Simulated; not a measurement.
## SnPt (P6_3/mmc) as a reference phase

Wanted: SnPt (P6_3/mmc) at rest, in the settings of the defect cells.

Main program and level: unnamed code; plane-wave PAW DFT, r2SCAN; relaxation of a reference phase for chemical potentials; PAW set soft_1.

### Step 1. Set-up

It takes space group P6_3/mmc (No. 194, hexagonal). Conventional cell: a = 4.144 Å, b = 4.144 Å, c = 5.476 Å, α = 90.00°, β = 90.00°, γ = 120.00°. Nearest to Sn lie 6 Pt at 2.76 Å. Nearest to Pt lie 2 Pt at 2.74 Å and 6 Sn at 2.76 Å. Farther neighbours are not listed.

### Step 2. Reference phase

Lattice and positions are set free, within the symmetry that the program keeps.

The input, r2scan/input.yaml:

```yaml
crystal:
  lattice:
    - [4.1440707, 0.0, 0.0]
    - [-2.0720354, 3.5888705, 0.0]
    - [0.0, 0.0, 5.4755782]
  atoms:
    - { symbol: Sn, position: [0.66666667, 0.33333333, 0.75] }
    - { symbol: Sn, position: [0.33333333, 0.66666667, 0.25] }
    - { symbol: Pt, position: [0.0, 0.0, 0.5] }
    - { symbol: Pt, position: [0.0, 0.0, 0.0] }
basis:
  ecutwfc: 500
  xc_grid: 2
hamiltonian:
  xc: r2scan
  pseudopotentials: { kind: paw, paw: { folder: soft_1 } }
kpoints:
  mp_grid: { grid: [11, 11, 7] }
scf:
  occupations: { method: fermi_dirac, width: 0.05 }
  max_iter: 150
output:
  forces: true
  stress: true
relax:
  f_tol: 0.01
  max_steps: 60
  cell: {}
checkpoint:
  write: "../r2scan.run"
  compress: false
  write_wavefunctions: false
  write_every: 100000
```

Command:

```console
dft run input.yaml --threads 4 --pin off --max-ram 6594MiB --backend cpu --events-out ev --progress --plain --runs-dir out
```

Numbers of over 12 decimals in the logs are rounded to 6 here.

The program printed:

```text
[... repeated set-up lines and file paths are left out, and long positions are rounded to six places ...]
Engine: dft, aarch64-unknown-linux-gnu
Pseudopotentials: kind: paw
Pseudopotential: Sn, paw, valence charge 14, recommended cutoff 500 eV (meta_gga), soft_1/Sn.paw
Pseudopotential: Pt, paw, valence charge 18, recommended cutoff 500 eV (meta_gga), soft_1/Pt.paw
Functional definition: r2SCAN
  parameter k0 = 0.174
  parameter k1 = 0.065
  parameter a1 = 4.9479
  exchange = r2scan_x(k0 = k0, k1 = k1, a1 = a1)
  correlation = r2scan_c
Crystal: 4 atoms, lattice volume = 81.436 Å³
Basis set: ecut = 500 eV, 2053 PW (Γ), exchange–correlation on 64×64×80 points (8 copies of the dense FFT grid, shifted against one another)
Bands: 39, of which v1, the nominal top of the filled ones, is band 32 counted from 1 (31 counted from 0)
Symmetry: 24 space group operations
Space group: P63/mmc (ITA 194), of the structure as read, at distance tolerance 4.3e-5 Å
k-points: 64 of 847
Non-local potential: Sn, projectors of the file, l = 0: 2, l = 1: 2, l = 2: 2, l = 3: 1
Non-local potential: Pt, projectors of the file, l = 0: 3, l = 1: 2, l = 2: 2, l = 3: 1
PAW form: soft (Blöchl's): semilocal exchange-correlation on the pseudo side does not see the compensation charge
PAW frozen core: Sn, regenerated for the run's functional (the file was generated under x = pbe(κ = 0.804, μ = 0.219515), c = pbe(β = 0.066725))
PAW frozen core: Pt, regenerated for the run's functional (the file was generated under x = pbe(κ = 0.804, μ = 0.219515), c = pbe(β = 0.066725))
PAW one-centre angular grid: Sn, 590 points (default); XC on 160 Gauss nodes
PAW one-centre angular grid: Pt, 590 points (default); XC on 160 Gauss nodes
Initial density: superposition of atomic densities (chi_scale 0.1, normalization cell, long waves kept (reshape's long-wave potential 0.00 eV rms))
Initial wavefunctions: pseudopotential atomic-orbital guess
Functional: x = r2scan, c = r2scan; τ floored in thin density (d = 2e-4 eV/Å³)
SCF iter   1: F=—  HF=-37157.124946 eV  |F-HF|=—  |Δ(HF+E_count)|=         —  Δρ=7.23e-2  dr2=5.10e0  dr2_τ=2.71e-1  ethr=3.10e-3  ⟨swp⟩=6.4  Hψ=9967  notcnv=0
preconditioner: auto → Kerker (q_TF=auto, 2.621 Å⁻¹)  [metal: Δε(μ)=0.044 eV  Ē_g=16.382 eV  σ=0.050 eV  W_gap=0.21  n_scr=22 (ndim 8)  ℏωp=28.5 eV  f_vac=0.000  D(μ)=1.51/eV (n_scr^D=8)]
SCF iter   2: F=—  HF=-37156.209126 eV  |F-HF|=—  |Δ(HF+E_count)|=   9.16e-1  Δρ=2.25e-2  dr2=2.75e-1  dr2_τ=1.61e-1  ethr=3.10e-3  ⟨swp⟩=2.0  Hψ=4121  notcnv=0  defer=90
SCF iter   3: F=—  HF=-37156.311734 eV  |F-HF|=—  |Δ(HF+E_count)|=   1.03e-1  Δρ=1.02e-2  dr2=4.52e-2  dr2_τ=2.27e-3  ethr=4.29e-4  ⟨swp⟩=2.1  Hψ=3488  notcnv=0  defer=87
SCF iter   4: F=—  HF=-37156.346951 eV  |F-HF|=—  |Δ(HF+E_count)|=   3.52e-2  Δρ=1.82e-3  dr2=5.73e-3  dr2_τ=1.01e-4  ethr=7.06e-5  ⟨swp⟩=2.0  Hψ=3662  notcnv=0  defer=87
SCF iter   5: F=—  HF=-37156.347286 eV  |F-HF|=—  |Δ(HF+E_count)|=   3.35e-4  Δρ=8.95e-4  dr2=6.82e-4  dr2_τ=9.72e-5  ethr=8.95e-6  ⟨swp⟩=2.0  Hψ=3288  notcnv=0  defer=87
SCF iter   6: F=—  HF=-37156.347245 eV  |F-HF|=—  |Δ(HF+E_count)|=   4.08e-5  Δρ=1.32e-4  dr2=2.08e-5  dr2_τ=1.83e-6  ethr=1.07e-6  ⟨swp⟩=2.0  Hψ=3138  notcnv=0  defer=87
SCF iter   7: F=—  HF=-37156.347262 eV  |F-HF|=—  |Δ(HF+E_count)|=   1.70e-5  Δρ=5.03e-5  dr2=3.88e-6  dr2_τ=6.43e-8  ethr=3.26e-8  ⟨swp⟩=2.2  Hψ=3113  notcnv=0  defer=87
SCF iter   8: F=—  HF=-37156.347262 eV  |F-HF|=—  |Δ(HF+E_count)|=   8.03e-8  Δρ=9.68e-6  dr2=1.01e-7  dr2_τ=7.40e-9  ethr=6.07e-9  ⟨swp⟩=2.0  Hψ=3279  notcnv=0  defer=87
SCF iter   9: F=-37156.347262 eV  HF=-37156.347262 eV  |F-HF|=1.10e-8  |Δ(HF+E_count)|=   1.72e-8  Δρ=4.49e-6  dr2=2.26e-8  dr2_τ=1.80e-9  ethr=1.56e-10  ⟨swp⟩=4.0  Hψ=7802  notcnv=0
SCF 1 converged in 9 iterations: F = -37156.347262 eV  dr2 = 2.26e-8
  greatest PAW one-centre occupation: 1.000 electrons in one spin orbital (limit 2), on the Pt atom at site 3 (counted from 0), in its partial waves of l = 0
relax step   1: F+E_penalty+E_count = -37156.34726235 eV  Δ(F+E_penalty+E_count) = +0.000e0 eV  max|allowed force component| = 2.197e-17 eV/Å  Δτ_max = 0.0000 Å  P = -0.435 GPa  Ω = 81.436 Å³  (9 SCF iters, dr2 threshold 1.00e-7 eV, accepted)
[... the SCF cycles and remarks between the steps are left out from here to the last step ...]
relax step   2: F+E_penalty+E_count = -37156.34661206 eV  Δ(F+E_penalty+E_count) = +6.503e-4 eV  max|allowed force component| = 1.850e-17 eV/Å  Δτ_max = 0.0000 Å  P = +0.805 GPa  Ω = 80.712 Å³  energy of the carried Pulay correction = +1.416e-4 eV  (5 SCF iters, dr2 threshold 4.00e-7 eV, rejected (line search))
relax step   3: F+E_penalty+E_count = -37156.34775815 eV  Δ(F+E_penalty+E_count) = -4.958e-4 eV  max|allowed force component| = 2.776e-17 eV/Å  Δτ_max = 0.0000 Å  P = -0.039 GPa  Ω = 81.189 Å³  energy of the carried Pulay correction = +4.810e-5 eV  (8 SCF iters, accepted)
relax step   4: F+E_penalty+E_count = -37156.34777061 eV  Δ(F+E_penalty+E_count) = -1.246e-5 eV  max|allowed force component| = 3.412e-17 eV/Å  Δτ_max = 0.0000 Å  P = +0.034 GPa  Ω = 81.156 Å³  energy of the carried Pulay correction = +5.460e-5 eV  (4 SCF iters, dr2 threshold 2.92e-8 eV, accepted)
relax step   5: F+E_penalty+E_count = -37156.34777233 eV  Δ(F+E_penalty+E_count) = -1.718e-6 eV  max|allowed force component| = 4.337e-17 eV/Å  Δτ_max = 0.0000 Å  P = -0.000 GPa  Ω = 81.172 Å³  energy of the carried Pulay correction = +5.141e-5 eV  (3 SCF iters, dr2 threshold 1.45e-8 eV, accepted)
Initial wavefunctions: pseudopotential atomic-orbital guess (no wavefunctions were taken with the density)
iter 1 solved again at ethr=2.50e-8 eV; its pass at ethr=3.10e-3 eV (dr2=1.60e-5 eV) is discarded
SCF iter   1: F=—  HF=-37156.347717 eV  |F-HF|=—  |Δ(HF+E_count)|=         —  Δρ=7.32e-6  dr2=1.63e-8  dr2_τ=3.82e-8  ethr=2.50e-8  ⟨swp⟩=4.2  Hψ=17705  notcnv=0
SCF iter   2: F=—  HF=-37156.347721 eV  |F-HF|=—  |Δ(HF+E_count)|=   4.28e-6  Δρ=1.37e-6  dr2=1.65e-9  dr2_τ=2.04e-10  ethr=2.55e-11  ⟨swp⟩=2.2  Hψ=4530  notcnv=0
SCF iter   3: F=—  HF=-37156.347721 eV  |F-HF|=—  |Δ(HF+E_count)|=  5.09e-11  Δρ=7.57e-7  dr2=5.37e-10  dr2_τ=1.31e-10  ethr=2.58e-12  ⟨swp⟩=2.0  Hψ=4411  notcnv=0
SCF iter   4: F=-37156.347721 eV  HF=-37156.347721 eV  |F-HF|=7.28e-12  |Δ(HF+E_count)|=  4.37e-11  Δρ=2.26e-7  dr2=3.44e-11  dr2_τ=3.78e-12  ethr=1.00e-12  ⟨swp⟩=3.9  Hψ=10192  notcnv=0
SCF 6 converged in 4 iterations: F = -37156.347721 eV  dr2 = 3.44e-11
relax step   6: F+E_penalty+E_count = -37156.34772106 eV  Δ(F+E_penalty+E_count) = +5.126e-5 eV  max|allowed force component| = 3.903e-17 eV/Å  Δτ_max = 0.0000 Å  P = -0.000 GPa  Ω = 81.172 Å³  stress off target by 4.37e-4 GPa  SCF on the basis re-selected at this cell (its energy is not comparable with the rows above)  (4 SCF iters)
basis re-selected at this cell: Δ(F+E_penalty+E_count) = +5.126e-5 eV, ΔP = -0.000 GPa vs the last step (what re-selecting the basis moved, of the pressure what is left beyond the Pulay correction that the steps carried, after the strain that the cell walked [...]
SCF converged after 4 iterations
Free energy (F): -37156.347721 eV
Harris-Foulkes:  -37156.347721 eV  (|F-HF|=7.28e-12)
Internal energy: -37156.336596 eV  (E = F + TS)
E sigma→0 (E₀):  -37156.342158 eV
Entropy (-TS):   -0.011125 eV (-2.781 meV/atom)
Fermi energy:    15.918455 eV
--- Per-component energies (eV) ---
  E_band       = -607.174834
  E_kinetic    = 1533.970092
  E_local      = -5786.780847  (includes V_loc(G=0)·N_el)
  E_nonlocal   = 699.560641
  E_hartree    = 2501.671268
  E_xc         = -672.487390
  E_vxc        = -773.337796  (∫ρ·V_xc dr)
  E_paw        = -27812.788888  (= ΣΔE_a)
  E_vpaw       = -1335.423955  (= ΣTr[D̂ρ^β])
  E_aug_tail   = 0.001777  (compensation charges beyond the density's cutoff)
  E_vtau       = 51.492880  (kinetic-family band-sum trace: ∫τ·v_τ [+ j·A + Jᵃ·Aᵃ] dr)
  E_ewald      = -7620.490658
  E_core_change = 1.007408  (= ΣΔE_core)
  E_smearing   = -0.011125  (= −TS)
  E_closure    = 0.000000  (closes the sum)
  Σ components = -37156.347721   (vs F -37156.347721, Δ=0.00e0)
--- Forces (eV/Å), atoms counted from 1 ---
  atom   1  Sn     0.00000000     0.00000000     0.00000000
  atom   2  Sn    -0.00000000    -0.00000000    -0.00000000
  atom   3  Pt    -0.00000000    -0.00000000     0.00000000
  atom   4  Pt     0.00000000    -0.00000000     0.00000000
  max |Σ_I F_I| component: 4.63e-18 eV/Å
--- Stress (GPa, compression-positive) ---
       -0.000437      -0.000000       0.000000
       -0.000000      -0.000437       0.000000
        0.000000       0.000000      -0.000122
  P = ⅓ Tr σ = -0.0003 GPa (-0.003 kbar)
--- Relaxed structure (5 steps of the walk, 4 accepted, 1 SCFs on fresh bases) ---
  F+E_penalty+E_count = -37156.34772106 eV   max|allowed force component| = 3.903e-17 eV/Å   (the final SCF, on the basis selected at the relaxed cell)
  cell:  # Å, volume = 81.1723 Å³
    - [4.136887, 2.8817470517537128e-8, 0]
    - [-2.068443, 3.582649, 0]
    - [0, 0, 5.476837]
  atoms:
    - { symbol: Sn, position: [0.666667, 0.333333, 0.75] }
    - { symbol: Sn, position: [0.333333, 0.666667, 0.25] }
    - { symbol: Pt, position: [0, 0, 0.5] }
    - { symbol: Pt, position: [0, 0, 0] }
```

Wall time 29 s (4 threads of Arm Neoverse V1, shared host); peak memory 0.56 GiB; 1.9 min of CPU time.

The steps of the relaxation:

```tsv
step	energy less that of the first step (eV)	largest force component (eV/Å)	pressure (GPa)	volume (Å³)
1	0.0000	0.0000	-0.43	81.44
2	0.0007	0.0000	0.80	80.71
3	-0.0005	0.0000	-0.04	81.19
4	-0.0005	0.0000	0.03	81.16
5	-0.0005	0.0000	0.00	81.17
6*	-0.0005	0.0000	0.00	81.17
```

Relaxation steps marked * repeat the geometry before them on a plane-wave basis chosen anew for their cell, so energy and pressure can jump there. Relaxation step 2 was tried and not accepted.

Forces are held to the 24 operations that the run works with; a distortion that breaks them can't arise in this run.

```tsv
conventional cell, symmetrised	before	after	change
a (Å)	4.144	4.137	-0.2 %
b (Å)	4.144	4.137	-0.2 %
c (Å)	5.476	5.477	+0.0 %
volume (Å³/atom)	20.36	20.29	-0.3 %
```

The relaxed structure:

```
Sn Pt
1.0
     4.13689    0.00000    0.00000
    -2.06844    3.58265    0.00000
     0.00000    0.00000    5.47684
Sn Pt
2 2
Direct
  0.66667 0.33333 0.75000
  0.33333 0.66667 0.25000
  0.00000 0.00000 0.50000
  0.00000 0.00000 0.00000
```

Numbers from this step:

| Item | Value |
| --- | --- |
| energy per atom on the program's zero | -9289.0855 eV |

### Step 3. What came out

| Item | Value |
| --- | --- |
| formation energy from Sn (alpha-Sn (diamond)) and Pt (fcc) | -0.606 eV/atom |
| volume per atom, start and end | 20.36 and 20.29 Å³ |
| cell vectors at the end, lengths | 4.137, 4.137, 5.477 Å |

The cell shrank by 0.3 % in volume. The energy per atom is on the program's own zero and has a meaning only in differences between runs alike.

[Logs are printed without paths, hosts, clocks, repeated set-up lines and the standing remarks that a program may print on its own settings, such as how far it seeks lower states.]

[Elemental Th, Pa, Ac and Ra were run at their measured lattice, without relaxation.]

[Hosts, paths, dates, database ids (printed as entryN), source tags and the programs' standing remarks are cut or masked in the printed files.]
